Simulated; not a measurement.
# GaH10C2SeN2O3F3 (P2_1/c) (88 atoms): geometry optimisation

Aim: bring GaH10C2SeN2O3F3 (P2_1/c) (88 atoms) to a nearby minimum of the energy and see what moves.

Program: an electronic-structure code. Level of theory: Kohn-Sham DFT, PBEsol, PAW (set soft_2), plane waves. Results are calculated unless marked as measured.

## Step 1: Starting point

The cell holds 88 atoms: 4 Ga, 40 H, 8 C, 4 Se, 8 N, 12 O and 12 F. Cell: a = 9.111 Å, b = 8.038 Å, c = 10.830 Å, α = 90.0°, β = 90.0°, γ = 90.0°. It derives from GaH10C2SeN2O3F3 (P2_1/c), repeated 1×1×1. GaH10C2SeN2O3F3, space group P2_1/c, structure from the Crystallography Open Database, 1 x 1 x 1 conventional cells; every coordinate displaced by a Gaussian of 0.03 Å.

Before any run, some limits are plain. The functional has no dispersion term, which matters for the binding between molecules or layers. Only the Γ point is sampled, in a cell whose shortest periodic width is 8 Å.

## Step 2: Single point at the start

A single point comes first, to see the forces before anything moves.

Input file input.yaml:

```yaml
crystal:
  lattice:
    - [9.1107, 0.0, 0.0]
    - [0.0, 8.0382, 0.0]
    - [-0.00851, 0.0, 10.8302]
  atoms:
    - { symbol: Ga, position: [0.31268, 0.82924, 0.36728] }
    - { symbol: Ga, position: [0.68511, 0.33257, 0.13627] }
    - { symbol: Ga, position: [0.68786, 0.1767, 0.6339] }
    - { symbol: Ga, position: [0.31555, 0.67128, 0.86146] }
    [... 78 atom lines left out ...]
    - { symbol: F, position: [0.74916, 0.40113, 0.64043] }
    - { symbol: F, position: [0.2447, 0.89299, 0.86068] }
    - { symbol: F, position: [0.1757, 0.86514, 0.23732] }
    - { symbol: F, position: [0.8167, 0.37028, 0.26002] }
    - { symbol: F, position: [0.81826, 0.12514, 0.76671] }
    - { symbol: F, position: [0.17947, 0.63435, 0.73279] }
kpoints:
  mp_grid: { grid: [1, 1, 1] }
hamiltonian:
  xc: pbesol
scf:
  occupations: { method: gaussian, width: 0.025 }
output:
  forces: true
  stress: true
  populations: true
  dos:
    method: { smearing: { sigma: 0.08 } }
    de: 0.1
    projected: { site_lists: { C: [C], F: [F], Ga: [Ga], H: [H], "N": ["N"] } }
  eigenvalues: true
```

Command:

```console
$ dft run input.yaml --threads 4 --pin off --max-ram 8192MiB --backend cpu --events-out ev --progress --plain --runs-dir out
```

The job ended after 6.1 s (4 threads of Intel Xeon 6975P-C (Granite Rapids), shared host; peak memory 1.1 GiB; 16 s of CPU time).

The run gave:

* free energy: -58622.7163 eV
* free energy per atom: -666.1672 eV/atom
* SCF cycles: 11
* pressure: 21.74 GPa
* r.m.s. force component: 4.861 eV/Å
* longest force: 22.69 eV/Å
* Fermi energy: 4.615 eV
* gap (highest filled to lowest empty level): 4.706 eV
* spilling of the projection: 0.009384

The r.m.s. force component of 4.9 eV/Å and the pressure of 22 GPa set the starting point.

Length of the force by element:

| element | coordination | atoms | mean length of the force (eV/Å) | spread | least | most |
| --- | --- | --- | --- | --- | --- | --- |
| C | all | 8 | 7.61 | 2.45 | 2.82 | 11.0 |
| F | all | 12 | 0.581 | 0.369 | 0.125 | 1.53 |
| Ga | all | 4 | 0.965 | 0.227 | 0.763 | 1.32 |
| H | all | 40 | 8.95 | 4.51 | 3.18 | 22.7 |
| N | all | 8 | 13.9 | 3.63 | 8.22 | 20.5 |
| O | all | 12 | 1.08 | 0.844 | 0.224 | 2.86 |
| Se | all | 4 | 2.21 | 1.04 | 0.765 | 3.30 |

## Step 3: Relaxation

With the cell held, the atoms are moved downhill towards a nearby minimum.

input.yaml, the sections that differ from step 2:

```yaml
output:
  forces: true
relax:
  f_tol: 0.05
  max_steps: 200
# crystal, kpoints, hamiltonian, scf: as in step 2
```

The job ended after 26 s (4 threads; peak memory 1.1 GiB; 72 s of CPU time).

Step by step:

| step | energy less that of the first step (eV) | largest force component (eV/Å) |
| --- | --- | --- |
| 1 | 0.0000 | 17.8650 |
| 2 | -25.2324 | 2.6155 |
| 3 | -27.3400 | 0.9676 |
| 4 | -27.7549 | 0.3623 |
| 5 | -27.8715 | 0.3471 |
| 6 | -27.9162 | 0.1791 |
| 7 | -27.9445 | 0.0442 |
| 8 | -27.9445 | 0.0442 |

The atoms that moved most (Å):

| atom | dx | dy | dz | length |
| --- | --- | --- | --- | --- |
| H39 | 0.148 | 0.008 | 0.377 | 0.405 |
| H34 | -0.342 | -0.167 | 0.100 | 0.394 |
| H44 | -0.214 | -0.045 | 0.324 | 0.391 |
| H42 | 0.198 | 0.041 | -0.335 | 0.391 |
| H35 | -0.320 | 0.212 | 0.074 | 0.391 |
| H38 | 0.155 | -0.039 | 0.352 | 0.386 |
| H33 | 0.331 | -0.187 | -0.030 | 0.382 |
| H41 | -0.221 | 0.010 | 0.293 | 0.367 |

The relaxation changed the energy by -318 meV/atom, and atoms moved by 0.21 Å r.m.s., 0.41 Å at most.

## Step 4: Structure statistics after relaxation

Bonds before and after, by the cutoffs listed below:

| pair | bonds before | bonds after | mean before (Å) | mean after (Å) | spread before (Å) | spread after (Å) |
| --- | --- | --- | --- | --- | --- | --- |
| H-C | 16 | 16 | 0.961 | 1.102 | 0.032 | 0.001 |
| H-N | 24 | 24 | 0.888 | 1.054 | 0.050 | 0.004 |
| F-Ga | 12 | 12 | 1.911 | 1.923 | 0.044 | 0.016 |
| O-Ga | 12 | 12 | 1.973 | 1.973 | 0.038 | 0.004 |
| O-Se | 12 | 12 | 1.710 | 1.719 | 0.042 | 0.009 |
| C-C | 4 | 4 | 1.506 | 1.513 | 0.013 | 0.000 |
| C-N | 8 | 8 | 1.498 | 1.475 | 0.027 | 0.001 |

Density 2.64 g/cm³, 9.013 Å³ an atom.

g(r), total and by pair (bins of 0.2 Å):

| r (Å) | total | H-H | H-F | H-O | H-C | H-N | H-Ga |
| --- | --- | --- | --- | --- | --- | --- | --- |
| 1.00 | 1.71 | 0.00 | 0.00 | 0.00 | 0.00 | 20.65 | 0.00 |
| 1.20 | 1.03 | 0.00 | 0.00 | 0.00 | 12.45 | 0.00 | 0.00 |
| 1.40 | 0.30 | 0.00 | 0.00 | 0.00 | 0.00 | 0.00 | 0.00 |
| 1.60 | 0.99 | 1.69 | 4.05 | 0.00 | 0.00 | 0.00 | 0.00 |
| 1.80 | 1.07 | 2.59 | 0.89 | 0.79 | 0.00 | 0.00 | 0.00 |
| 2.00 | 0.94 | 0.00 | 0.00 | 0.00 | 4.17 | 0.92 | 0.00 |
| 2.20 | 0.86 | 0.32 | 0.52 | 1.04 | 4.64 | 2.62 | 0.00 |
| 2.40 | 0.62 | 2.46 | 0.00 | 0.00 | 0.00 | 0.00 | 0.00 |
| 2.60 | 1.19 | 1.21 | 1.11 | 0.40 | 1.19 | 1.15 | 0.00 |
| 2.80 | 0.88 | 0.85 | 0.66 | 0.66 | 1.01 | 1.00 | 0.95 |
| 3.00 | 1.02 | 1.52 | 1.28 | 1.50 | 0.00 | 0.42 | 1.81 |
| 3.20 | 1.10 | 1.56 | 2.19 | 1.01 | 0.00 | 0.00 | 1.52 |
| 3.40 | 0.97 | 0.73 | 1.60 | 0.67 | 1.41 | 0.33 | 1.41 |
| 3.60 | 1.04 | 0.73 | 1.23 | 1.62 | 1.18 | 1.20 | 0.60 |
| 3.80 | 0.95 | 0.54 | 1.29 | 1.10 | 1.08 | 1.20 | 1.09 |
| 4.00 | 0.78 | 0.39 | 0.82 | 0.33 | 0.61 | 2.29 | 0.51 |
| 4.20 | 1.10 | 1.26 | 0.46 | 1.04 | 0.56 | 0.74 | 1.75 |
| 4.40 | 0.83 | 0.82 | 0.68 | 0.55 | 0.65 | 0.46 | 1.22 |
| 4.60 | 1.16 | 1.04 | 1.06 | 1.85 | 0.51 | 0.84 | 1.88 |
| 4.80 | 1.05 | 0.72 | 1.09 | 1.37 | 1.19 | 0.90 | 1.03 |
| 5.00 | 0.97 | 1.27 | 1.02 | 1.02 | 0.47 | 0.55 | 1.89 |
| 5.20 | 0.90 | 0.47 | 1.00 | 1.18 | 0.73 | 1.57 | 0.58 |
| 5.40 | 1.21 | 1.14 | 1.90 | 1.18 | 1.37 | 0.74 | 1.62 |
| 5.60 | 1.04 | 1.50 | 1.18 | 0.67 | 0.76 | 1.06 | 0.51 |
| 5.80 | 1.20 | 1.15 | 1.37 | 1.25 | 1.64 | 0.68 | 0.71 |
| 6.00 | 0.92 | 0.68 | 0.71 | 0.81 | 0.45 | 0.99 | 1.98 |
| 6.20 | 0.92 | 0.93 | 0.72 | 0.64 | 1.33 | 1.43 | 0.61 |
| 6.40 | 0.97 | 1.07 | 1.36 | 1.32 | 0.79 | 1.28 | 0.38 |

Bonds by pair of elements; cutoffs follow the first minimum of g(r), held within bounds set by covalent radii, and pairs that aren't listed don't count as bonded:

| pair A-B | cutoff (Å) | bonds | mean length (Å) | spread (Å) | shortest (Å) | B about A | A about B |
| --- | --- | --- | --- | --- | --- | --- | --- |
| H-C | 1.39 | 16 | 1.10 | 0.001 | 1.10 | 0.4 | 2 |
| H-N | 1.32 | 24 | 1.05 | 0.004 | 1.05 | 0.6 | 3 |
| F-Ga | 2.33 | 12 | 1.92 | 0.016 | 1.90 | 1 | 3 |
| O-Ga | 2.38 | 12 | 1.97 | 0.004 | 1.97 | 1 | 3 |
| O-Se | 2.12 | 12 | 1.72 | 0.009 | 1.71 | 1 | 3 |
| C-C | 1.93 | 4 | 1.51 | 0 | 1.51 | 1 | 1 |
| C-N | 1.88 | 8 | 1.48 | 0.001 | 1.47 | 1 | 1 |

How many atoms have how many bonded neighbours:

| element | mean | 1 | 2 | 3 | 4 | 6 |
| --- | --- | --- | --- | --- | --- | --- |
| C | 4 | 0 | 0 | 0 | 8 | 0 |
| F | 1 | 12 | 0 | 0 | 0 | 0 |
| Ga | 6 | 0 | 0 | 0 | 0 | 4 |
| H | 1 | 40 | 0 | 0 | 0 | 0 |
| N | 4 | 0 | 0 | 0 | 8 | 0 |
| O | 2 | 0 | 12 | 0 | 0 | 0 |
| Se | 3 | 0 | 0 | 4 | 0 | 0 |

Bond angles (no mean is given where the spread exceeds 20°):

| angle | count | mean (°) | spread (°) |
| --- | --- | --- | --- |
| F-Ga-O | 36 | - | - |
| C-N-H | 24 | 110 | 1.5 |
| H-N-H | 24 | 109 | 2.3 |
| H-C-N | 16 | 109 | 0.8 |
| C-C-H | 16 | 111 | 0.9 |

Rings of the network by King's shortest-path rule, up to 12 atoms, one path for each pair of neighbours; H, halogens, alkali and alkaline-earth atoms are left out, and the last column divides by all other atoms, bonded or not:

| ring size (atoms) | rings | per network atom |
| --- | --- | --- |
| 8 | 2 | 0.056 |

Counting bonds as in the table, all C atoms have 4, all F atoms have 1, all Ga atoms have 6 and all H atoms have 1 bonded neighbour. All rings counted have 8 atoms.

## Step 5: Single point at the relaxed geometry

One more single point at the end of the walk gives the fuller output and checks the residual forces.

Input file input.yaml:

```yaml
crystal:
  lattice:
    - [9.1107, 0.0, 0.0]
    - [0.0, 8.0382, 0.0]
    - [-0.00851, 0.0, 10.8302]
  atoms:
    - { symbol: Ga, position: [0.31592, 0.82958, 0.36329] }
    - { symbol: Ga, position: [0.68301, 0.32954, 0.13713] }
    - { symbol: Ga, position: [0.68325, 0.17058, 0.63724] }
    - { symbol: Ga, position: [0.31562, 0.67035, 0.86327] }
    [... 78 atom lines left out ...]
    - { symbol: F, position: [0.75527, 0.3975, 0.6507] }
    - { symbol: F, position: [0.24354, 0.8972, 0.8494] }
    - { symbol: F, position: [0.17929, 0.88925, 0.23556] }
    - { symbol: F, position: [0.81942, 0.3888, 0.26503] }
    - { symbol: F, position: [0.81936, 0.11154, 0.76529] }
    - { symbol: F, position: [0.17923, 0.61068, 0.73551] }
kpoints:
  mp_grid: { grid: [1, 1, 1] }
hamiltonian:
  xc: pbesol
scf:
  occupations: { method: gaussian, width: 0.025 }
output:
  forces: true
  stress: true
  populations: true
  dos:
    method: { smearing: { sigma: 0.1 } }
    de: 0.1
    projected: { site_lists: { C: [C], F: [F], Ga: [Ga], H: [H], "N": ["N"] } }
  eigenvalues: true
  write_density: true
  write_potential: true
  volumetric_format: npy
  elf: true
```

It took 5.3 s on 4 threads; peak memory 1.1 GiB.

The run gave:

```
free energy                                      : -58650.6607 eV
free energy per atom                             : -666.4848 eV/atom
SCF cycles                                       : 10
pressure                                         : 0.2598 GPa
r.m.s. force component                           : 0.01522 eV/Å
longest force                                    : 0.05312 eV/Å
Fermi energy                                     : 4.355 eV
gap (highest filled to lowest empty level) : 4.923 eV
spilling of the projection                       : 0.007619
```

Löwdin charges by element (they lack the spilled electrons, 0.033 e an atom on average):

| element | coordination | atoms | mean charge (e) | spread | least | most |
| --- | --- | --- | --- | --- | --- | --- |
| C | all | 8 | -0.184 | 0.0031 | -0.187 | -0.180 |
| F | all | 12 | -0.515 | 0.011 | -0.528 | -0.500 |
| Ga | all | 4 | 1.02 | 0 | 1.02 | 1.02 |
| H | all | 40 | 0.282 | 0.0657 | 0.196 | 0.343 |
| N | all | 8 | -0.360 | 0.0064 | -0.367 | -0.354 |
| O | all | 12 | -0.692 | 7.0e-4 | -0.693 | -0.691 |
| Se | all | 4 | 1.59 | 1.0e-4 | 1.59 | 1.59 |

Density of states as counts of states in windows of 1 eV (from the Fermi level), total and the larger projections:

| from (eV) | to (eV) | total | F p | H s | N p | C p |
| --- | --- | --- | --- | --- | --- | --- |
| -14 | -13 | 0.0 | 0.0 | 0.0 | 0.0 | 0.0 |
| -13 | -12 | 9.4 | 0.1 | 0.5 | 0.4 | 0.3 |
| -12 | -11 | 6.6 | 0.0 | 1.7 | 1.6 | 0.9 |
| -11 | -10 | 5.6 | 0.3 | 1.4 | 2.5 | 1.2 |
| -10 | -9 | 26.4 | 1.9 | 6.0 | 13.7 | 3.3 |
| -9 | -8 | 8.3 | 1.5 | 0.3 | 0.6 | 0.5 |
| -8 | -7 | 27.2 | 2.5 | 3.3 | 5.3 | 4.3 |
| -7 | -6 | 22.3 | 4.9 | 2.7 | 2.4 | 4.0 |
| -6 | -5 | 29.0 | 14.2 | 2.8 | 1.1 | 4.6 |
| -5 | -4 | 49.4 | 31.0 | 2.4 | 2.7 | 3.1 |
| -4 | -3 | 32.3 | 10.3 | 0.8 | 1.1 | 1.2 |
| -3 | -2 | 15.6 | 0.5 | 0.1 | 0.1 | 0.2 |
| -2 | 2 | 0.0 | 0.0 | 0.0 | 0.0 | 0.0 |
| 2 | 3 | 7.8 | 0.2 | 0.3 | 0.1 | 0.1 |
| 3 | 4 | 14.4 | 0.2 | 1.2 | 0.1 | 0.4 |
| 4 | 5 | 12.9 | 0.5 | 1.8 | 0.2 | 0.7 |

Between -26 and -14 eV lie 112 more states.

The stored curve holds about 344 of the 384 electrons; the rest, give or take the few that broadening carries across the Fermi level, lie in deeper levels below its range.

Not all projections were asked for or kept, so they needn't add up to the total.

The levels nearest the highest filled one (over half full), pooled over k-points and spins:

| level less the highest filled one (eV) | occupation |
| --- | --- |
| -0.254 | 2 |
| -0.154 | 2 |
| -0.0913 | 2 |
| -0.0831 | 2 |
| -0.0662 | 2 |
| 0 | 2 |
| 4.92 | 0 |
| 5.10 | 0 |
| 5.13 | 0 |
| 5.38 | 0 |
| 5.59 | 0 |
| 5.80 | 0 |

Mean Löwdin charges: C -0.18, F -0.51, Ga +1.02, H +0.28, N -0.36, O -0.69 e (they miss 0.76 % of the electrons, so they add up to more than the cell's charge).

## Step 6: Outcome

| Quantity | Value |
| --- | --- |
| energy change in the relaxation | -317.6 meV/atom |
| r.m.s. displacement | 0.206 Å |
| largest displacement | 0.405 Å |
| free energy per atom | -666.4848 eV/atom |
| density | 2.645 g/cm³ |
| pressure | 0.2598 GPa |
| r.m.s. force component | 0.01522 eV/Å |
| gap (highest filled to lowest empty level) | 4.923 eV |
| wall time of the 3 DFT runs | 38 s |

What this shows: Relaxation lowers the energy by 318 meV/atom and moves atoms by 0.21 Å r.m.s.; the r.m.s. force component goes from 4.9 to 0.015 eV/Å, the pressure goes from 22 to 0.26 GPa, and the gap from 4.71 to 4.92 eV. By the final cutoffs no bond was broken or made. First to last step the energy falls by 27.944 eV; the largest move, 0.41 Å, is that of H39. The H-N bonds go from 0.888 Å (spread 0.050) to 1.054 Å (spread 0.004). Counting bonds as in the table, all C atoms have 4, all F atoms have 1, all Ga atoms have 6 and all H atoms have 1 bonded neighbour. The highest filled and lowest empty levels differ by 4.92 eV at Γ alone; the mesh holds the band edges only if they fold onto it, so the gap at this level can be narrower or closed, while semilocal functionals tend to narrow gaps against experiment.

Caveats: Forces of over 1 eV/Å at the start, largest on N, show that the listed positions lie far from a minimum at this level.

[Logs are printed without paths, hosts, clocks, repeated set-up lines and the standing remarks that a program may print on its own settings, such as how far it seeks lower states.]

[Hosts, paths, dates, database ids (printed as entryN), source tags and the programs' standing remarks are cut or masked in the printed files.]
